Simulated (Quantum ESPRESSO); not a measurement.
# SiC (Moissanite): modes at Γ and the response to a field, part 3 of 3

Aim: the zone-centre modes of SiC (Moissanite).

Quantum ESPRESSO 7.5; DFT LDA, scalar-relativistic, plane waves, PseudoDojo norm-conserving pseudopotentials.

So far. Step 5 (Zone-centre response): The acoustic modes at Γ come out as far as 0.9 cm⁻¹ from zero, where they should vanish, a small numerical error; the Born charges miss their sum rule by 0.024 e, which is fair. Step 6 (Modes with the sum rule): The rule moves no optical mode by more than 0.1 cm⁻¹. The relaxed cell has a = 3.054, c = 5.012 Å (conventional setting).

## 7. The LO-TO splitting (1 0 0)

A longitudinal polar mode sets up a macroscopic field that stiffens it; the term hangs on the direction from which q goes to zero.

File dynmat.in:

```
&INPUT
  fildyn = 'g.dyn'
  asr    = 'crystal'
  fileig = 'dynmat.eig'
  q(1)   = 1.0
  q(2)   = 0.0
  q(3)   = 0.0
/
```

Started as:

```bash
$ dynmat.x -in dynmat.in > dynmat.out
```

The log of the run:

```text
[banner, memory and clock lines left out]
Program DYNMAT v.7.5

     Reading Dynamical Matrix from file g.dyn
     ...Force constants read
     ...epsilon and Z* read
     Acoustic Sum Rule: || Z*(ASR) - Z*(orig)|| =    1.691920E-02
     Acoustic Sum Rule: ||dyn(ASR) - dyn(orig)||=    3.375463E-06

     Polarizability (A^3 units)
     multiply by 0.333700 for Clausius-Mossotti correction
        18.972186   -0.000000    0.000000
        -0.000000   18.972186    0.000000
         0.000000   -0.000000   19.951093

     IR activities are in (D/A)^2/amu units

# mode   [cm-1]    [THz]      IR
    1     -0.00   -0.0000    0.0000
    2     -0.00   -0.0000    0.0000
    3     -0.00   -0.0000    0.0000
    4    258.98    7.7641    0.0000
    5    258.98    7.7641    0.0000
    6    599.03   17.9584    0.0000
    7    768.35   23.0345    0.0000
    8    768.35   23.0345    0.0000
    9    771.53   23.1298   45.5845
   10    801.56   24.0303   39.6195
   11    843.21   25.2787    0.0000
   12    972.36   29.1507   39.6195

[end of the log left out, with the tail of the file of modes that dynmat.x writes under the same name]
```

Wall time 0.45 s (1 thread of Arm Neoverse V1, shared host).

This step gave:

```
highest mode moved by the LO-TO term : 972.4 cm⁻¹
```

Zone-centre frequencies as printed; negative means imaginary. Modes:

| mode | frequency (cm⁻¹) |
| --- | --- |
| 1 | 0 |
| 2 | 0 |
| 3 | 0 |
| 4 | 259 |
| 5 | 259 |
| 6 | 599 |
| 7 | 768.4 |
| 8 | 768.4 |
| 9 | 771.5 |
| 10 | 801.6 |
| 11 | 843.2 |
| 12 | 972.4 |

The field moves one mode, from 802 to 972 cm⁻¹; the others stay.

## 8. Modes along a direction of q (0 0 1)

File dynmat.in:

```
&INPUT
  fildyn = 'g.dyn'
  asr    = 'crystal'
  fileig = 'dynmat.eig'
  q(1)   = 0.0
  q(2)   = 0.0
  q(3)   = 1.0
/
```

Started as:

```bash
$ dynmat.x -in dynmat.in > dynmat.out
```

The log of the run:

```text
[banner, memory and clock lines left out]
Program DYNMAT v.7.5

     Reading Dynamical Matrix from file g.dyn
     ...Force constants read
     ...epsilon and Z* read
     Acoustic Sum Rule: || Z*(ASR) - Z*(orig)|| =    1.691920E-02
     Acoustic Sum Rule: ||dyn(ASR) - dyn(orig)||=    3.375463E-06

     Polarizability (A^3 units)
     multiply by 0.333700 for Clausius-Mossotti correction
        18.972186   -0.000000    0.000000
        -0.000000   18.972186    0.000000
         0.000000   -0.000000   19.951093

     IR activities are in (D/A)^2/amu units

# mode   [cm-1]    [THz]      IR
    1     -0.00   -0.0000    0.0000
    2     -0.00   -0.0000    0.0000
    3      0.00    0.0000    0.0000
    4    258.98    7.7641    0.0000
    5    258.98    7.7641    0.0000
    6    599.03   17.9584    0.0000
    7    768.35   23.0345    0.0000
    8    768.35   23.0345    0.0000
    9    801.56   24.0303   39.6195
   10    801.56   24.0303   39.6195
   11    843.21   25.2787    0.0000
   12    963.91   28.8974   45.5845

[end of the log left out, with the tail of the file of modes that dynmat.x writes under the same name]
```

Run time: 0.45 s. Hardware: 1 thread.

Numbers from this step:

```yaml
highest_mode_moved_by_the_lo_to_term: 963.9 cm⁻¹
```

Zone-centre frequencies as printed; negative means imaginary. Modes:

| mode | frequency (cm⁻¹) |
| --- | --- |
| 1 | 0 |
| 2 | 0 |
| 3 | 0 |
| 4 | 259 |
| 5 | 259 |
| 6 | 599 |
| 7 | 768.4 |
| 8 | 768.4 |
| 9 | 801.6 |
| 10 | 801.6 |
| 11 | 843.2 |
| 12 | 963.9 |

The field moves one mode, from 772 to 964 cm⁻¹; the others stay.

## 9. Modes along a direction of q (1 1 1)

File dynmat.in:

```
&INPUT
  fildyn = 'g.dyn'
  asr    = 'crystal'
  fileig = 'dynmat.eig'
  q(1)   = 1.0
  q(2)   = 1.0
  q(3)   = 1.0
/
```

Started as:

```bash
$ dynmat.x -in dynmat.in > dynmat.out
```

The log of the run:

```text
[banners, grids, parts of the stress and lines that vanish by symmetry left out]
[banner, memory and clock lines left out]
Program DYNMAT v.7.5

     Reading Dynamical Matrix from file g.dyn
     ...Force constants read
     ...epsilon and Z* read
     Acoustic Sum Rule: || Z*(ASR) - Z*(orig)|| =    1.691920E-02
     Acoustic Sum Rule: ||dyn(ASR) - dyn(orig)||=    3.375463E-06

     Polarizability (A^3 units)
     multiply by 0.333700 for Clausius-Mossotti correction
        18.972186   -0.000000    0.000000
        -0.000000   18.972186    0.000000
         0.000000   -0.000000   19.951093

     IR activities are in (D/A)^2/amu units

# mode   [cm-1]    [THz]      IR
    1     -0.00   -0.0000    0.0000
    2     -0.00   -0.0000    0.0000
[...]
11    843.21   25.2787    0.0000
   12    969.75   29.0722   41.4089

[end of the log left out, with the tail of the file of modes that dynmat.x writes under the same name]
```

The job ended after 0.45 s (1 thread).

Read from the output:

* highest mode moved by the LO-TO term: 969.8 cm⁻¹

Zone-centre frequencies as printed; negative means imaginary. Modes:

| mode | frequency (cm⁻¹) |
| --- | --- |
| 1 | 0 |
| 2 | 0 |
| 3 | 0 |
| 4 | 259 |
| 5 | 259 |
| 6 | 599 |
| 7 | 768.4 |
| 8 | 768.4 |
| 9 | 781.6 |
| 10 | 801.6 |
| 11 | 843.2 |
| 12 | 969.8 |

The field moves 2 modes; the highest of them now lies at 970 cm⁻¹, where the highest that moved away lay at 802.

## 10. Results

```
space group after relaxation                                           : P6_3mc
volume per atom                                                        : 10.1 Å³
gap on the k-mesh                                                      : 2.14 eV
highest optical zone-centre mode (no LO-TO term)                       : 843.2 cm⁻¹
lowest optical zone-centre mode                                        : 259.0 cm⁻¹
highest mode moved by the LO-TO term                                   : 972.4 cm⁻¹
mean high-frequency dielectric constant                                : 6.99
largest Born charge in size (third of the trace)                       : 2.76 e
mean static dielectric constant                                        : 10.5
imaginary optical modes at the zone centre (no q mesh in this session) : none
```

What this shows: At the LDA level the optical modes of SiC (Moissanite) at the zone centre (no LO-TO term) run from 259 to 843 cm⁻¹. Along the directions run, the highest mode that the macroscopic field moves lies at 972 cm⁻¹. Lattice motion raises the mean dielectric constant from 6.990 to 10.50. Of the 9 optical modes, 4 are Raman active alone, 2 are silent and 3 are both infrared and Raman active. These are harmonic frequencies at zero temperature: anharmonic shifts and linewidths and thermal expansion are left out.

[Host names and launcher messages were left out of these logs when they were recorded.]

[Logs are printed without paths, hosts, clocks, repeated set-up lines and the standing remarks that a program may print on its own settings, such as how far it seeks lower states.]

[Hosts, paths, dates, database ids (printed as entryN), source tags and the programs' standing remarks are cut or masked in the printed files.]
